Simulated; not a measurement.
# YbAl3 (Pm-3m): cost and accuracy of phonon frequencies, part 2 of 2

Which level is worth its cost for the vibrations of YbAl3 (Pm-3m)?

DFT PBEsol, scalar-relativistic, plane waves, PAW; PAW set soft_1 (the session's first sound run).

So far, highest optical mode at the zone centre (no LO-TO term) (cm⁻¹): step 4 (phonons at this level, cutoff 420 eV, level PBEsol, PAW …) 268; step 6 (LDA, PAW; PAW set soft_1, cell volume -3.1 %) 272.

## 7. Relaxation at the next level, cutoff 500 eV, level r2SCAN, PAW; PAW set soft 1 (continued)

Relaxation path:

```
step  energy less that of the first step (eV)  largest force component (eV/Å)  pressure (GPa)  volume (Å³)
   1                                   0.0000                          0.0000            1.00        72.80
   2                                  -0.0009                          0.0000           -0.73        74.44
   3                                  -0.0027                          0.0000           -0.02        73.74
   4                                  -0.0027                          0.0000            0.00        73.72
  5*                                  -0.0029                          0.0000            0.00        73.72
```

Relaxation steps marked * repeat the geometry before them on a plane-wave basis chosen anew for their cell, so energy and pressure can jump there.

The run keeps the 48 symmetry operations that it works with, so distortions that break them were not tested.

```
conventional cell, symmetrised  before  after  change
                         a (Å)   4.175  4.193  +0.4 %
                         b (Å)   4.175  4.193  +0.4 %
                         c (Å)   4.175  4.193  +0.4 %
              volume (Å³/atom)   18.20  18.43  +1.3 %
```

Final coordinates:

```xyz
4
Lattice="4.1931 0.0000 0.0000 0.0000 4.1931 0.0000 0.0000 0.0000 4.1931" Properties=species:S:1:pos:R:3 pbc="T T T"
Yb    0.0000    0.0000    0.0000
Al    0.0000    2.0965    2.0965
Al    2.0965    2.0965    0.0000
Al    2.0965    0.0000    2.0965
```

This step gave:

* pressure: 0.001039 GPa
* volume per atom: 18.43 Å³

The volume is 18.43 Å³/atom, +1.3 % against the base level.

The cell grew by 1.3 % in volume.

## 8. Phonons at this level, cutoff 500 eV, level r2SCAN, PAW; PAW set soft 1

Contents of input.yaml:

```yaml
crystal:
  lattice:
    - [4.1930673897, 0.0, 0.0]
    - [0.0, 4.1930673897, 0.0]
    - [0.0, 0.0, 4.1930673897]
  atoms:
    - { symbol: Yb, position: [0.0, 0.0, 0.0] }
    - { symbol: Al, position: [0.0, 0.5, 0.5] }
    - { symbol: Al, position: [0.5, 0.5, 0.0] }
    - { symbol: Al, position: [0.5, 0.0, 0.5] }
kpoints:
  mp_grid: { grid: [12, 12, 12] }
hamiltonian:
  xc: r2scan
  pseudopotentials: { kind: paw, paw: { folder: soft_1 } }
scf:
  occupations: { method: methfessel_paxton, width: 0.2 }
output:
  eigenvalues: true
phonons:
  method: dfpt
```

On the command line:

```
dft run input.yaml --threads 4 --pin off --max-ram 16384MiB --backend cpu --events-out ev --progress --plain --runs-dir out
```

Run time: 4.2 min. Hardware: 4 threads of Arm Neoverse V2, shared host; peak memory 3.9 GiB; 17 min of CPU time.

Patterns of degenerate modes are one choice out of their space. The modes at Γ (shares of kinetic energy by element, %):

```
mode  frequency (cm⁻¹)  symmetry  Yb %  Al %
   1               0.0  acoustic    68    32
   2               0.0  acoustic    68    32
   3               0.0  acoustic    68    32
   4             182.8       T1u    18    82
   5             182.8       T1u    18    82
   6             182.8       T1u    18    82
   7             246.0       T2u     0   100
   8             246.0       T2u     0   100
   9             246.0       T2u     0   100
  10             269.0       T1u    14    86
  11             269.0       T1u    14    86
  12             269.0       T1u    14    86
```

The highest optical mode at the zone centre (no LO-TO term) is 269.0 cm⁻¹, +1.5 cm⁻¹ against the base run, at a volume +1.3 % from the base. Acoustic zeros apart, the lowest mode solved is real, 183 cm⁻¹.

## 9. Comparing the runs

Times are for 4 threads of Arm Neoverse V2, shared host. The series side by side:

```
no.                        level  highest optical mode at the zone centre (no LO-TO term) (cm⁻¹)  volume per atom (Å³)  lowest optical zone-centre mode (cm⁻¹)     time  memory (GiB)
  1  PBEsol, PAW; PAW set soft_1                                                           267.6                 18.20                                   182.1     54 s           1.8
  2     LDA, PAW; PAW set soft_1                                                           272.2                 17.63                                   186.8     53 s           1.7
  3  r2SCAN, PAW; PAW set soft_1                                                           269.0                 18.43                                   182.8  4.2 min           3.9
```

## 10. The ladder

All rungs together, with their cost.

Cost is the CPU time of the rung's last relaxation and its phonon run. Ladder, by row:

```
                      level  volume (Å³/atom)  gap on mesh (eV)  highest optical mode at Γ (cm⁻¹)  lowest solved mode, acoustic zeros apart (cm⁻¹)  highest frequency (cm⁻¹)  zero-point energy (eV/cell)  mean ε∞  core-minutes
PBEsol, PAW; PAW set soft_1              18.2                 0                             267.6                                            182.1                         –                            –        –             4
   LDA, PAW; PAW set soft_1             17.63                 0                             272.2                                            186.8                         –                            –        –           4.1
r2SCAN, PAW; PAW set soft_1             18.43                 0                               269                                            182.8                         –                            –        –          18.4
```

## 11. What came out

```yaml
highest_optical_mode_at_the_zone_centre_no_lo_to_term_pbesol_paw_paw_set_soft_1: 268 cm⁻¹
highest_optical_mode_at_the_zone_centre_no_lo_to_term_lda_paw_paw_set_soft_1: 272 cm⁻¹
highest_optical_mode_at_the_zone_centre_no_lo_to_term_r2scan_paw_paw_set_soft_1: 269 cm⁻¹
```

**Reading.** By the CPU time of the phonon run, the cheapest rung within 2 % of the dearest one (r2SCAN, PAW; PAW set soft_1, 269 cm⁻¹) in this frequency is LDA, PAW; PAW set soft_1 (272 cm⁻¹). Cost alone does not say which rung is right; that takes a measurement or a higher method. Across the rungs the highest optical mode at the zone centre (no LO-TO term) spans 268 cm⁻¹ (PBEsol, PAW; PAW set soft_1) to 272 cm⁻¹ (LDA, PAW; PAW set soft_1), a spread of 1.7 % of the base value, while the cell spans 17.63 (LDA, PAW; PAW set soft_1) to 18.43 Å³/atom (r2SCAN, PAW; PAW set soft_1). The phonon runs cost from 3.4 min (LDA, PAW; PAW set soft_1) to 17 min (r2SCAN, PAW; PAW set soft_1) of CPU time. The lowest optical mode at Γ spans 182 cm⁻¹ (PBEsol, PAW; PAW set soft_1) to 187 cm⁻¹ (LDA, PAW; PAW set soft_1). With no gap, or one that is small against the smearing, the frequencies hang on the k mesh and the smearing, most of all near Kohn anomalies. The phonon runs are without spin polarisation, although the cell has an odd electron count. The 4f shell is treated without a U, so valence and screening may be off. Spin-orbit coupling is left out, which can matter for the heavy elements here. The PAW files were made for PBE and serve the other functionals too. These are harmonic frequencies at zero temperature: anharmonic shifts, linewidths and thermal expansion are left out.

[Logs are printed without paths, hosts, clocks, repeated set-up lines and the standing remarks that a program may print on its own settings, such as how far it seeks lower states.]

[Hosts, paths, dates, database ids (printed as entryN), source tags and the programs' standing remarks are cut or masked in the printed files.]
